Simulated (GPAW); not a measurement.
# HgSe: what the settings do to the optical spectrum

How far do the settings move the optical read-outs of HgSe?

Program: GPAW 26.7.0. Level of theory: DFT, PBE, plane-wave PAW (GPAW data sets), scalar-relativistic, RPA, optical limit. Results are calculated unless marked as measured.

## Step 1: The structure

It takes space group F-43m (No. 216, cubic). Conventional cell: a = 6.078 Å, b = 6.078 Å, c = 6.078 Å, α = 90.00°, β = 90.00°, γ = 90.00°. Nearest to Hg lie 4 Se at 2.63 Å. Se has 4 Hg at 2.63 Å nearest. Farther neighbours and most contacts between anions are not listed.

## Step 2: Ground state

The self-consistent density comes first; it also tells whether there is a gap, which decides the occupations and the need for a Drude term.

This step: DFT, PBE, plane-wave PAW (GPAW data sets), scalar-relativistic, ground state (GPAW 26.7.0).

The input, gs.py:

```python
from ase import Atoms
from ase.dft.bandgap import bandgap
from gpaw import GPAW, PW, FermiDirac

atoms = Atoms(['Hg', 'Se'],
              cell=[[0.000000000000, 3.039000000000, 3.039000000000],
                    [3.039000000000, 0.000000000000, 3.039000000000],
                    [3.039000000000, 3.039000000000, 0.000000000000]],
              scaled_positions=[[0.000000000000, 0.000000000000, 0.000000000000],
                                [0.750000000000, 0.750000000000, 0.750000000000]],
              pbc=[True, True, True])
atoms.calc = GPAW(mode=PW(400), xc='PBE', kpts={'size': (6, 6, 6), 'gamma': True},
                  occupations=FermiDirac(0.05), maxiter=150, txt='gs.txt')
print('energy (eV)', atoms.get_potential_energy())
print('Fermi level (eV)', atoms.calc.get_fermi_level())
print('valence electrons', atoms.calc.get_number_of_electrons())
print('gap (eV)', bandgap(atoms.calc, output=None)[0])
print('direct gap (eV)', bandgap(atoms.calc, direct=True, output=None)[0])
atoms.calc.write('gs.gpw')
```

Started as:

```sh
$ OMP_NUM_THREADS=1 python gs.py
```

Numbers of over 12 decimals in the logs are rounded to 6 here.

What it wrote:

```text
__  _  _
 | _ |_)|_||  |
 |__||  | ||/\| - 26.7.0

Versions:
  Python: 3.12.14
  ASE:    3.29.0
  Numpy:  2.5.5
  Scipy:  1.18.1
  Libxc:  7.0.0

Input parameters:
  mode=PW(ecut=400.0),
  kpts=MonkhorstPack(size=(6, 6, 6), gamma=True),
  maxiter=150,
  occupations=Occupations(name='fermi-dirac', width=0.05, fixmagmom=False),
  xc=XC(name='PBE')

Diagonalizing LCAO Hamiltonian
Converting LCAO to pw mode

[...]
| band index |      eig [eV] | occ [0-2] |
|          0 |       -58.604 |     2.000 |
|        ... |               |           |
|          5 |        -2.807 |     2.000 |
|          6 |        -2.807 |     2.000 |
[...]
|         14 |         9.984 |     0.000 |
|         15 |         9.984 |     0.000 |

No gap
No difference between direct/indirect transitions

--- standard output ---
energy (eV) -4.742171
Fermi level (eV) 4.509191
valence electrons 24.0
gap (eV) 0.0
direct gap (eV) 0.0
[key lines of the parts left out:]
Converged in 10 steps
Free energy:      -4.742668
dipole moment: (-17.496390, -17.496390, -17.496390)  # |e|*Ang
```

It took 7.2 s on 1 thread of Intel Xeon Platinum 8175M at 2.50GHz (Skylake/Cascade Lake), shared host; peak memory 0.14 GiB.

This step gave:

- energy: -4.742 eV
- Fermi energy: 4.509 eV
- electrons: 24

There are states at the Fermi level within the smearing, so the occupations stay smeared and the carriers get a Drude term.

## Step 3: Bands for the response

At the fixed density, many empty bands are solved on the mesh of the response, since the spectrum sums over them.

This step: DFT, PBE, plane-wave PAW (GPAW data sets), scalar-relativistic, bands at fixed density (GPAW 26.7.0).

The input, nscf.py:

```python
from ase.dft.bandgap import bandgap
from gpaw import GPAW, FermiDirac

calc = GPAW('gs.gpw').fixed_density(kpts={'size': (12, 12, 12), 'gamma': True}, nbands=47, convergence={'bands': 41},
                                    occupations=FermiDirac(0.05), txt='nscf.txt')
print('gap (eV)', bandgap(calc, output=None)[0])
print('direct gap (eV)', bandgap(calc, direct=True, output=None)[0])
print('top band over the Fermi level (eV)', min(calc.get_eigenvalues(kpt=k)[40] for k in range(len(calc.get_ibz_k_points()))) - calc.get_fermi_level())
calc.write('full.gpw', mode='all')
```

Started as:

```sh
$ OMP_NUM_THREADS=1 python nscf.py
```

What it wrote:

```text
Diagonalizing LCAO Hamiltonian
Converting LCAO to pw mode
convergence criteria:
- Maximum integral of absolute [eigenst]ate change: 4e-08 eV^2 / valence electron
maximum number of iterations: 150

SCF iterations
|iter     |      energy | eigst |  dens |
|iter:   1||             | +3.42 |       |
|iter:   2||             | +2.07 |       |
|iter:   3||             | +1.07 |       |
[...]
|iter:  11||             | -6.39 |       |
|iter:  12||             | -7.06 |       |
|iter:  13||             | -7.68c|       |
SCF steps: 13
  __  _  _
 | _ |_)|_||  |
 |__||  | ||/\| - 26.7.0

Versions:
  Python: 3.12.14
  ASE:    3.29.0
  Numpy:  2.5.5
  Scipy:  1.18.1
  Libxc:  7.0.0

Input parameters:
  mode=PW(ecut=400.0),
  convergence={'bands': 41},
  gpts=array([20, 20, 20]),
  kpts=MonkhorstPack(size=(12, 12, 12), gamma=True),
  maxiter=150,
  nbands=47,
  occupations=Occupations(name='fermi-dirac', width=0.05, fixmagmom=False),
  parallel={},
  xc=XC(name='PBE')

--- standard output ---
gap (eV) 0.0
direct gap (eV) 0.0
top band over the Fermi level (eV) 31.928241
```

It took 56 s on 1 thread; peak memory 0.21 GiB.

## Step 4: Dielectric function, RPA

Local fields let the induced charge screen the field inside the cell, which as a rule lowers ε, most along directions where the density is uneven.

This step: DFT, PBE, plane-wave PAW (GPAW data sets), scalar-relativistic, RPA, optical limit (GPAW 26.7.0).

The input, df.py:

```python
from gpaw.response.df import DielectricFunction

df = DielectricFunction('full.gpw', frequencies={'type': 'nonlinear', 'domega0': 0.03, 'omega2': 8},
                        ecut=50,
                        eta=0.1,
                        nbands=41,
                        rate=0.05,
                        txt='df.txt')
for direction in ['x']:
    df.get_dielectric_function(xc='RPA', direction=direction, filename=f'df_{direction}.csv')
```

Started as:

```sh
$ OMP_NUM_THREADS=1 python df.py
```

What it wrote:

```text
Using integrator: PointIntegrator
NonLinearFrequencyDescriptor(from 0.000 to 98.221 eV, 539 points)
Nonperiodic BCs:  [False False False]
Using integrator: PointIntegrator
NonLinearFrequencyDescriptor(from 0.000 to 98.221 eV, 539 points)
Nonperiodic BCs:  [False False False]
Using integrator: PointIntegrator

Calculating chi0 body with:
    Ground state adapter containing:
    Number of spins: 1
    Number of kpoints: 1728
    Number of irreducible kpoints: 72
    Number of completely occupied states: 10
    Number of partially occupied states: 13

[...]
Integral kind: spectral function wings

Calculating drude chi0 with:
    Number of frequency points:539
    Plasma frequency decay rate: 0.05 eV

    Ground state adapter containing:
    Number of spins: 1
    Number of kpoints: 1728
    Number of irreducible kpoints: 72
    Number of completely occupied states: 10
    Number of partially occupied states: 13

Symmetries of q_c:
    Direct symmetries (Uq -> q): 24
    Indirect symmetries (TUq -> q): 24
In total 48 allowed symmetries.

72 groups of equivalent kpoints. 95.833333% reduction.

Integral kind: intraband
Plasma frequency:
[[0.31+0.j 0.  +0.j 0.  -0.j]
 [0.  +0.j 0.31+0.j 0.  -0.j]
 [0.  -0.j 0.  -0.j 0.31+0.j]]
```

Run time: 14 s. Hardware: 1 thread; peak memory 0.31 GiB.

Read-outs, printed or worked out from the files:

* centre of weight of the strongest loss peak in the window: 15.30 eV

The Im ε, E ∥ x has structure finer than the step of the table below, so its rows give means over 1 eV, whole bins alone (the curve runs from 0.305 to 25.0 eV). Peaks (eV: height): 0.5: 10.5, 0.9: 6.19, 1.6: 8.36, 2.1: 10.6, 2.6: 10.1, 3.3: 7.04, 5.1: 8.38.

Sum at mesh points, not converged in k. Table of Im ε, E ∥ x by photon energy; means over each step:

```tsv
photon energy (eV)	Im ε, E ∥ x
1	5.23
2	7.25
3	6.95
4	4.84
5	6.43
6	4.76
7	5.04
8	3.76
9	2.21
10	1.93
11	1.41
12	1.05
13	1.05
14	0.801
15	0.582
16	0.582
17	0.483
18	0.525
19	0.595
20	0.462
21	0.435
22	0.353
23	0.348
24	0.323
```

## Step 5: Carrier damping, 0.01 eV

The Drude term's damping is changed.

df.py, as its differences from that of step 4:

```diff
@@ -6,3 +6,3 @@
                         nbands=41,
-                        rate=0.05,
+                        rate=0.01,
                         txt='df.txt')
```

Started as:

```sh
$ OMP_NUM_THREADS=1 python df.py
```

What it wrote:

```text
Using integrator: PointIntegrator
NonLinearFrequencyDescriptor(from 0.000 to 98.221 eV, 539 points)
Nonperiodic BCs:  [False False False]
Using integrator: PointIntegrator
NonLinearFrequencyDescriptor(from 0.000 to 98.221 eV, 539 points)
Nonperiodic BCs:  [False False False]
Using integrator: PointIntegrator

Calculating chi0 body with:
    Ground state adapter containing:
    Number of spins: 1
    Number of kpoints: 1728
    Number of irreducible kpoints: 72
    Number of completely occupied states: 10
    Number of partially occupied states: 13

[...]
Integral kind: spectral function wings

Calculating drude chi0 with:
    Number of frequency points:539
    Plasma frequency decay rate: 0.01 eV

    Ground state adapter containing:
    Number of spins: 1
    Number of kpoints: 1728
    Number of irreducible kpoints: 72
    Number of completely occupied states: 10
    Number of partially occupied states: 13

Symmetries of q_c:
    Direct symmetries (Uq -> q): 24
    Indirect symmetries (TUq -> q): 24
In total 48 allowed symmetries.

72 groups of equivalent kpoints. 95.833333% reduction.

Integral kind: intraband
Plasma frequency:
[[0.31+0.j 0.  +0.j 0.  -0.j]
 [0.  +0.j 0.31+0.j 0.  -0.j]
 [0.  -0.j 0.  -0.j 0.31+0.j]]
```

Run time: 15 s. Hardware: 1 thread; peak memory 0.31 GiB.

The Im ε has structure finer than the step of the table below, so its rows give means over 0.5 eV, whole bins alone (the curve runs from 0.305 to 25.0 eV). Peaks (eV: height): base run 0.49: 10.5, 0.94: 6.19, 1.56: 8.36, 2.10: 10.6, 2.62: 10.1, 3.26: 7.04, 5.12: 8.38; carrier damping, 0.01 eV 0.49: 10.5, 0.94: 6.19, 1.56: 8.36, 2.10: 10.6, 2.62: 10.1, 3.26: 7.04, 5.12: 8.38.

The runs together. Table of Im ε by photon energy; means over each step:

```tsv
photon energy (eV)	base run	carrier damping, 0.01 eV
1.0	5.28	5.28
1.5	5.91	5.91
2.0	7.48	7.48
2.5	8.07	8.07
3.0	6.32	6.32
3.5	5.42	5.42
4.0	4.68	4.68
4.5	4.58	4.58
5.0	7.23	7.23
5.5	6.77	6.77
6.0	4.21	4.21
6.5	4.71	4.71
7.0	5.31	5.31
7.5	4.56	4.56
8.0	3.81	3.81
8.5	2.64	2.64
9.0	2.19	2.19
9.5	1.81	1.81
10.0	2.08	2.08
10.5	1.78	1.78
11.0	1.38	1.38
11.5	1.16	1.16
12.0	1.06	1.06
12.5	1.02	1.02
13.0	1.07	1.07
13.5	0.952	0.952
14.0	0.801	0.801
14.5	0.661	0.661
15.0	0.581	0.581
15.5	0.535	0.535
16.0	0.575	0.575
16.5	0.602	0.602
17.0	0.464	0.464
17.5	0.440	0.440
18.0	0.534	0.534
18.5	0.612	0.612
19.0	0.617	0.617
19.5	0.497	0.497
20.0	0.461	0.461
20.5	0.441	0.441
21.0	0.444	0.444
21.5	0.407	0.407
22.0	0.348	0.348
22.5	0.326	0.326
23.0	0.352	0.352
23.5	0.352	0.352
24.0	0.322	0.322
24.5	0.289	0.289
```

The centre of weight of the strongest loss peak stays at 15.3 eV, at about the same cost with the bands' step included (this step alone took 15 s, against 14 s).

## Step 6: Fewer bands

Transitions reach only as high as the empty bands summed, and the bands left out also lower the static response.

df.py, as its differences from that of step 5:

```diff
@@ -5,4 +5,4 @@
                         eta=0.1,
-                        nbands=41,
-                        rate=0.01,
+                        nbands=21,
+                        rate=0.05,
                         txt='df.txt')
```

Started as:

```sh
$ OMP_NUM_THREADS=1 python df.py
```

What it wrote:

```text
Using integrator: PointIntegrator
NonLinearFrequencyDescriptor(from 0.000 to 79.533 eV, 519 points)
Nonperiodic BCs:  [False False False]
Using integrator: PointIntegrator
NonLinearFrequencyDescriptor(from 0.000 to 79.533 eV, 519 points)
Nonperiodic BCs:  [False False False]
Using integrator: PointIntegrator

Calculating chi0 body with:
    Ground state adapter containing:
    Number of spins: 1
    Number of kpoints: 1728
    Number of irreducible kpoints: 72
    Number of completely occupied states: 10
    Number of partially occupied states: 13

[...]
Integral kind: spectral function wings

Calculating drude chi0 with:
    Number of frequency points:519
    Plasma frequency decay rate: 0.05 eV

    Ground state adapter containing:
    Number of spins: 1
    Number of kpoints: 1728
    Number of irreducible kpoints: 72
    Number of completely occupied states: 10
    Number of partially occupied states: 13

Symmetries of q_c:
    Direct symmetries (Uq -> q): 24
    Indirect symmetries (TUq -> q): 24
In total 48 allowed symmetries.

72 groups of equivalent kpoints. 95.833333% reduction.

Integral kind: intraband
Plasma frequency:
[[0.31+0.j 0.  +0.j 0.  -0.j]
 [0.  +0.j 0.31+0.j 0.  -0.j]
 [0.  -0.j 0.  -0.j 0.31+0.j]]
```

Wall time 9.8 s (1 thread); peak memory 0.31 GiB.

The runs together. Table of Im ε by photon energy; read off at these points:

```tsv
photon energy (eV)	base run	fewer bands
0.50	10.3	10.2
1.00	5.37	5.36
1.50	7.30	7.26
2.00	8.72	8.64
2.10	10.6	10.5
2.50	8.18	8.09
2.62	10.0	9.96
3.00	6.38	6.33
3.50	5.14	5.08
4.00	4.29	4.22
4.50	4.86	4.77
5.00	8.13	7.88
5.12	8.37	8.17
5.50	7.02	6.92
6.00	3.81	3.75
6.50	4.50	4.36
7.00	5.55	5.44
7.50	4.15	4.10
8.00	3.57	3.69
8.50	2.47	2.56
9.00	2.03	2.11
9.50	1.86	1.91
10.00	2.10	2.14
10.50	1.78	1.91
11.00	1.38	1.49
11.50	1.10	-
12.00	1.04	-
12.50	0.994	-
13.00	1.08	-
13.50	0.946	-
14.00	0.752	-
14.50	0.613	-
15.00	0.605	-
15.50	0.542	-
16.00	0.555	-
16.50	0.614	-
17.00	0.455	-
17.50	0.443	-
18.00	0.549	-
18.50	0.614	-
19.00	0.628	-
19.50	0.486	-
20.00	0.454	-
20.50	0.432	-
21.00	0.451	-
21.50	0.407	-
22.00	0.346	-
22.50	0.322	-
23.00	0.353	-
23.50	0.355	-
24.00	0.318	-
24.50	0.288	-
```

The most distinct maxima of the Im ε (base run) lie at 0.49, 1.56, 2.10, 2.62 and 5.12 eV, the highest at 2.10 eV.

## Step 7: Coarser mesh, 7×7×7

The spectrum is a sum over the zone, so the mesh is the first thing to converge.

This step: DFT, PBE, plane-wave PAW (GPAW data sets), scalar-relativistic, bands at fixed density (GPAW 26.7.0).

nscf.py, as its differences from that of step 3:

```diff
@@ -3,3 +3,3 @@
 
-calc = GPAW('gs.gpw').fixed_density(kpts={'size': (12, 12, 12), 'gamma': True}, nbands=47, convergence={'bands': 41},
+calc = GPAW('gs.gpw').fixed_density(kpts={'size': (7, 7, 7), 'gamma': True}, nbands=47, convergence={'bands': 41},
                                     occupations=FermiDirac(0.05), txt='nscf.txt')
```

Started as:

```sh
$ OMP_NUM_THREADS=1 python nscf.py
```

What it wrote:

```text
Diagonalizing LCAO Hamiltonian
Converting LCAO to pw mode
convergence criteria:
- Maximum integral of absolute [eigenst]ate change: 4e-08 eV^2 / valence electron
maximum number of iterations: 150

SCF iterations
|iter     |      energy | eigst |  dens |
|iter:   1||             | +3.42 |       |
|iter:   2||             | +2.08 |       |
|iter:   3||             | +1.08 |       |
[...]
|iter:  11||             | -6.54 |       |
|iter:  12||             | -7.25 |       |
|iter:  13||             | -7.90c|       |
SCF steps: 13
  __  _  _
 | _ |_)|_||  |
 |__||  | ||/\| - 26.7.0

Versions:
  Python: 3.12.14
  ASE:    3.29.0
  Numpy:  2.5.5
  Scipy:  1.18.1
  Libxc:  7.0.0

Input parameters:
  mode=PW(ecut=400.0),
  convergence={'bands': 41},
  gpts=array([20, 20, 20]),
  kpts=MonkhorstPack(size=(7, 7, 7), gamma=True),
  maxiter=150,
  nbands=47,
  occupations=Occupations(name='fermi-dirac', width=0.05, fixmagmom=False),
  parallel={},
  xc=XC(name='PBE')

--- standard output ---
gap (eV) 0.0
direct gap (eV) 0.0
top band over the Fermi level (eV) 32.029383
```

Wall time 20 s (1 thread); peak memory 0.16 GiB.

## Step 8: Dielectric function on the coarser mesh, 7×7×7

This step: DFT, PBE, plane-wave PAW (GPAW data sets), scalar-relativistic, RPA, optical limit (GPAW 26.7.0).

df.py, as its differences from that of step 6:

```diff
@@ -5,3 +5,3 @@
                         eta=0.1,
-                        nbands=21,
+                        nbands=41,
                         rate=0.05,
```

Started as:

```sh
$ OMP_NUM_THREADS=1 python df.py
```

What it wrote:

```text
Using integrator: PointIntegrator
NonLinearFrequencyDescriptor(from 0.000 to 97.120 eV, 538 points)
Nonperiodic BCs:  [False False False]
Using integrator: PointIntegrator
NonLinearFrequencyDescriptor(from 0.000 to 97.120 eV, 538 points)
Nonperiodic BCs:  [False False False]
Using integrator: PointIntegrator

Calculating chi0 body with:
    Ground state adapter containing:
    Number of spins: 1
    Number of kpoints: 343
    Number of irreducible kpoints: 20
    Number of completely occupied states: 10
    Number of partially occupied states: 13

[...]
Integral kind: spectral function wings

Calculating drude chi0 with:
    Number of frequency points:538
    Plasma frequency decay rate: 0.05 eV

    Ground state adapter containing:
    Number of spins: 1
    Number of kpoints: 343
    Number of irreducible kpoints: 20
    Number of completely occupied states: 10
    Number of partially occupied states: 13

Symmetries of q_c:
    Direct symmetries (Uq -> q): 24
    Indirect symmetries (TUq -> q): 24
In total 48 allowed symmetries.

20 groups of equivalent kpoints. 94.169096% reduction.

Integral kind: intraband
Plasma frequency:
[[0.26+0.j 0.  +0.j 0.  +0.j]
 [0.  +0.j 0.26+0.j 0.  -0.j]
 [0.  +0.j 0.  -0.j 0.26+0.j]]
```

Wall time 7.8 s (1 thread); peak memory 0.3 GiB.

Read-outs, printed or worked out from the files:

```
centre of weight of the strongest loss peak in the window : 16.28 eV
```

The sum runs over mesh points 0.26 Å⁻¹ apart with no interpolation, so peaks are partly noise of the mesh, and the Drude plasma energy, a sum over the Fermi surface, isn't converged.

The Im ε has structure finer than the step of the table below, so its rows give means over 1 eV, whole bins alone (the curve runs from 0.305 to 25.0 eV). Peaks (eV: height): base run 0.5: 10.5, 0.9: 6.19, 1.6: 8.36, 2.1: 10.6, 2.6: 10.1, 3.3: 7.04, 5.1: 8.38; dielectric function on the coarser mesh, 7×7×7 1.0: 22.9, 1.8: 20.0, 2.8: 10.4, 3.3: 9.73, 4.7: 11.0, 5.6: 7.67, 6.8: 7.50.

The runs together. The Im ε by photon energy; means over each step:

```tsv
photon energy (eV)	base run	dielectric function on the coarser mesh, 7×7×7
1	5.23	7.44
2	7.25	8.69
3	6.95	7.15
4	4.84	3.75
5	6.43	6.70
6	4.76	5.22
7	5.04	4.89
8	3.76	4.00
9	2.21	2.03
10	1.93	1.98
11	1.41	1.44
12	1.05	1.10
13	1.05	1.02
14	0.801	0.804
15	0.582	0.531
16	0.582	0.606
17	0.483	0.500
18	0.525	0.511
19	0.595	0.585
20	0.462	0.482
21	0.435	0.439
22	0.353	0.338
23	0.348	0.341
24	0.323	0.344
```

The centre of weight of the strongest loss peak goes from 15.3 to 16.3 eV, in 40 % of the base run's time with the bands' step included (this step alone took 7.8 s, against 14 s).

## Step 9: Outcome

```
centre of weight of the strongest loss peak in the window, first axis : 15.3 eV
```

The centre of weight of the loss peak moves most in “dielectric function on the coarser mesh, 7×7×7” (+6 %). It changes by under 1 % in “carrier damping, 0.01 eV”. The carriers' damping of 0.05 eV is typed, not computed; it shapes the response at the lowest energies. Spin-orbit coupling is left out although heavy atoms are present. In this version of GPAW the matrix elements of the optical limit are incomplete, which can lower ε − 1 by up to a tenth where first-row anions or d states rule, and shift it by more in d metals. GPAW's carrier term has the form −ωp²/(ω + i·rate)², which damps like twice the rate and fails at low energy, so the curves leave the lowest energies out. In the base run the sum runs over mesh points 0.15 Å⁻¹ apart with no interpolation, so peaks are partly noise of the mesh, and the Drude plasma energy, a sum over the Fermi surface, isn't converged.

[Machine, clock and banner lines and Python warnings are left out of the logs.]

[Logs are printed without paths, hosts, clocks, repeated set-up lines and the standing remarks that a program may print on its own settings, such as how far it seeks lower states.]

[Hosts, paths, dates, database ids (printed as entryN), source tags and the programs' standing remarks are cut or masked in the printed files.]
